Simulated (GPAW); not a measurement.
# Néel temperature of BiFeO₃ from one exchange coupling: mean field and a moment expansion by hand

BiFeO₃ in its rhombohedral R3c phase is ferroelectric and antiferromagnetic at once. Anyone who wants to switch its magnetism with a voltage needs to know how much heat the magnetic order survives. I have an exchange coupling from total energies and a full random-phase (RPA) sum for the Néel temperature. I want to know how much of that sum I can recover by hand, and whether the outcome makes sense beside the measured temperature.

## From couplings to a temperature

I treat the Fe moments as classical unit vectors with $E=-\sum_{i\ne j}J_{ij}\,\mathbf e_i\cdot\mathbf e_j$, each pair counted twice. In Fourier components this is $E=-\sum_q J(q)|\mathbf e_q|^2$. The awkward part is that every vector must have length one. I require this only on average, through a multiplier $\lambda$. The modes then become independent, and equipartition gives each of the three components a mean square $k_BT/[2(\lambda-J(q))]$. The length condition reads

$$\frac{3k_BT}{2}\left\langle\frac{1}{\lambda-J(q)}\right\rangle=1 .$$

On cooling, $\lambda$ falls until it meets the largest $J(q)$, at the ordering vector $Q$. There the response to a staggered field diverges, and the classical RPA transition temperature follows:

$$k_BT=\frac{2}{3}\frac{J(Q)}{W},\qquad W=\left\langle\frac{1}{1-\gamma}\right\rangle,\qquad \gamma=\frac{J(q)}{J(Q)} .$$

Setting $W=1$ is mean field: each moment feels only the average of its neighbours. To do better I expand,

$$W=1+\langle\gamma\rangle+\langle\gamma^2\rangle+\langle\gamma^3\rangle+\dots$$

Here $\langle\gamma^n\rangle$ counts closed walks of $n$ steps, weighted by the couplings. No single step returns to its start, so $\langle\gamma\rangle=0$.

## The coupling

| quantity | symbol | value | unit | origin |
| --- | --- | --- | --- | --- |
| spin of the Fe ion | $S$ | 2.5 | – | computed [1] |

[1] Computed: GPAW, PBE+U (U − J: Fe 4.5 eV), k mesh 6×6×6, smearing 0.05 eV.

Constants: $k_B$ = 8.6173×10⁻⁵ eV/K.

The starting structure came from the Crystallography Open Database; the cell is the measured one, not relaxed. Two collinear orders, parallel and alternating, fix one effective coupling between nearest Fe neighbours.

Fe–Fe couplings, E = −Σ over ordered pairs i ≠ j of J_ij e_i·e_j (unit vectors, each pair counted twice, J > 0 parallel); σ is the sum of cos(angle between the two moments) over the shell in the ordered pattern (computed: GPAW, PBE+U (U − J: Fe 4.5 eV), smearing 0.05 eV, couplings fitted to total energies of 2 collinear orders):

| shell | distance (Å) | neighbours z | J (meV) | σ |
| --- | --- | --- | --- | --- |
| 1 | 3.960 | 6 | −17.36 | −6 |

In the alternating order all six neighbours are antiparallel, so $\sigma_1=-6$ and

$$J(Q)=\sigma_1J_1=(-6)\times(-17.36)\ \text{meV}=104.2\ \text{meV}.$$

## Mean field

With $10^{-3}$ converting meV to eV,

$$T_{MF}=\frac{2J(Q)}{3k_B}=\frac{2\times104.2\times10^{-3}\ \text{eV}}{3\times8.6173\times10^{-5}\ \text{eV/K}}=806.1\ \text{K}.$$

## Second and third order

A closed walk of two steps goes to a neighbour and back:

$$\langle\gamma^2\rangle=\frac{z_1J_1^2}{J(Q)^2}=\frac{6\times(-17.36)^2}{104.2^2}=0.167 .$$

This is $1/z_1$, as it must be for a single shell. Hence

$$T_2=\frac{T_{MF}}{1+\langle\gamma^2\rangle}=\frac{806.1\ \text{K}}{1+0.167}=690.7\ \text{K}.$$

The third moment needs triangles of coupled sites. Here each step changes sublattice, so three steps cannot close. The mean of the cubed eigenvalues of $J(q)/J(Q)$ over a 12×12×12 mesh confirms $\langle\gamma^3\rangle=0$, and

$$T_3=\frac{806.1\ \text{K}}{1+0.167+0}=690.7\ \text{K}.$$

That $T_3$ equals $T_2$ is no sign of convergence. All odd terms vanish by the same argument, and the even ones are still to come.

## The tail

The fourth moment, from the same mesh, is $\langle\gamma^4\rangle=0.0694$. I can check it by counting, because the Fe network is connected like a simple cubic lattice. Closed four-step walks along one axis number $3\times6=18$, and those using two axes $3\times24=72$. Together they make 90 out of $6^4$, which gives the same value.

In three dimensions the chance of return falls as $n^{-3/2}$ for long walks. I assume this law already holds from $n=4$ and sum $(4/n)^{3/2}$ over even $n\ge4$. Adding the first ten terms and replacing the rest by an integral, begun halfway between terms, gives 4.56. Then

$$T_{tail}=\frac{806.1\ \text{K}}{1.167+0.0694\times4.56}=543.4\ \text{K}.$$

## The quantum spin

The energies of collinear states fix $J$ as a Heisenberg coupling times $S^2$, but the mean squared length of a quantum spin is $S(S+1)$. Putting that length into the condition above multiplies the temperature by $(S+1)/S$. For high-spin Fe³⁺,

$$T_q=T_{tail}\,\frac{S+1}{S}=543.4\ \text{K}\times\frac{2.5+1}{2.5}=761\ \text{K}.$$

## What the comparison tells me

| quantity | by hand | reference | unit | hand value less reference |
| --- | --- | --- | --- | --- |
| Néel temperature, mean field | 806.1 | 531 (a) | K | +275 (+52 %) |
| Néel temperature, second moment | 690.7 | 531 (a) | K | +160 (+30 %) |
| Néel temperature, with the tail | 543.4 | 531 (a) | K | +12 (+2.3 %) |
| Néel temperature | 761 | 643 (b) | K | +118 (+18.4 %) |

(a) Full calculation: RPA sum with the same couplings on displaced 12³ and 24³ meshes, extrapolated in 1/N.

(b) Measured: "Room temperature coexistence of large electric polarization and magnetic order in BiFeO3 single crystals" (2007, arXiv:0706.0404); neutron powder diffraction; earlier literature sample; literature value quoted in the introduction.

The first three rows test only the series, since the full RPA sum uses the same coupling and is also classical. Second order closes less than half of the gap between mean field and the full sum, and third order adds nothing. The tail does most of the remaining work.

The small excess left after the tail has a visible cause. From $n=2$ to $n=4$ the moments fall by a factor of about 0.42, whereas the $n^{-3/2}$ law would give about 0.35. The true moments are still falling more slowly than the law, so anchoring it at $n=4$ makes the tail too small and the temperature too high.

The last row is a different test. The 643 K is a neutron powder diffraction value for an earlier sample, quoted in the introduction of "Room temperature coexistence of large electric polarization and magnetic order in BiFeO3 single crystals" (2007, arXiv:0706.0404). My estimate is 118 K above it. The series accounts for less than 20 K of that. The RPA itself errs the other way, lying several per cent below the exact classical transition on simple lattices. The statistics therefore cannot explain the excess, and I look to the coupling, to which $T$ is proportional.

Two causes have the right sign:

- **The choice of $U$.** Superexchange weakens as $U$ grows. A larger $U$ would therefore lower the estimate, but couplings computed at a single $U$ cannot show by how much.
- **The second neighbours.** The twelve second neighbours are parallel in both orders, so their coupling $J_2$ drops out of the energy difference and is missed. It is known to be weakly antiferromagnetic in BiFeO₃, and it lowers $J(Q)$ by the fraction $12|J_2|/(6|J_1|)$. If $J_2$ were 5 % of $J_1$, that would be a tenth.

The real order is also slowly twisted into a long cycloid, which this collinear model without spin–orbit coupling leaves out. Neighbouring moments remain almost antiparallel, so I expect little effect on the Néel temperature.

## Rule of thumb

For a three-dimensional antiferromagnet with six equal neighbours and no triangles, the classical RPA temperature is about two thirds of the mean-field one; stopping at second order gives only six sevenths. For $S=5/2$ the quantum factor of 1.4 nearly undoes the reduction, so the bare classical mean-field value lands close to the final estimate through two cancelling omissions. The rule fails for layered or chain-like couplings, where the tail is larger, and for strong competing couplings. It cannot repair an error in $J$, which here is the larger part of the miss against experiment.

Wall times in the study that this comes from, which may hold more runs than are used here (GPAW, whole script, PBE+U, FeBiO3, 10 atoms, k-mesh 6×6×6, cutoff 700 eV): 3 runs, 1.8 to 2.2 min each, on 4 MPI ranks of Intel Xeon Platinum 8488C (Sapphire Rapids), shared host.
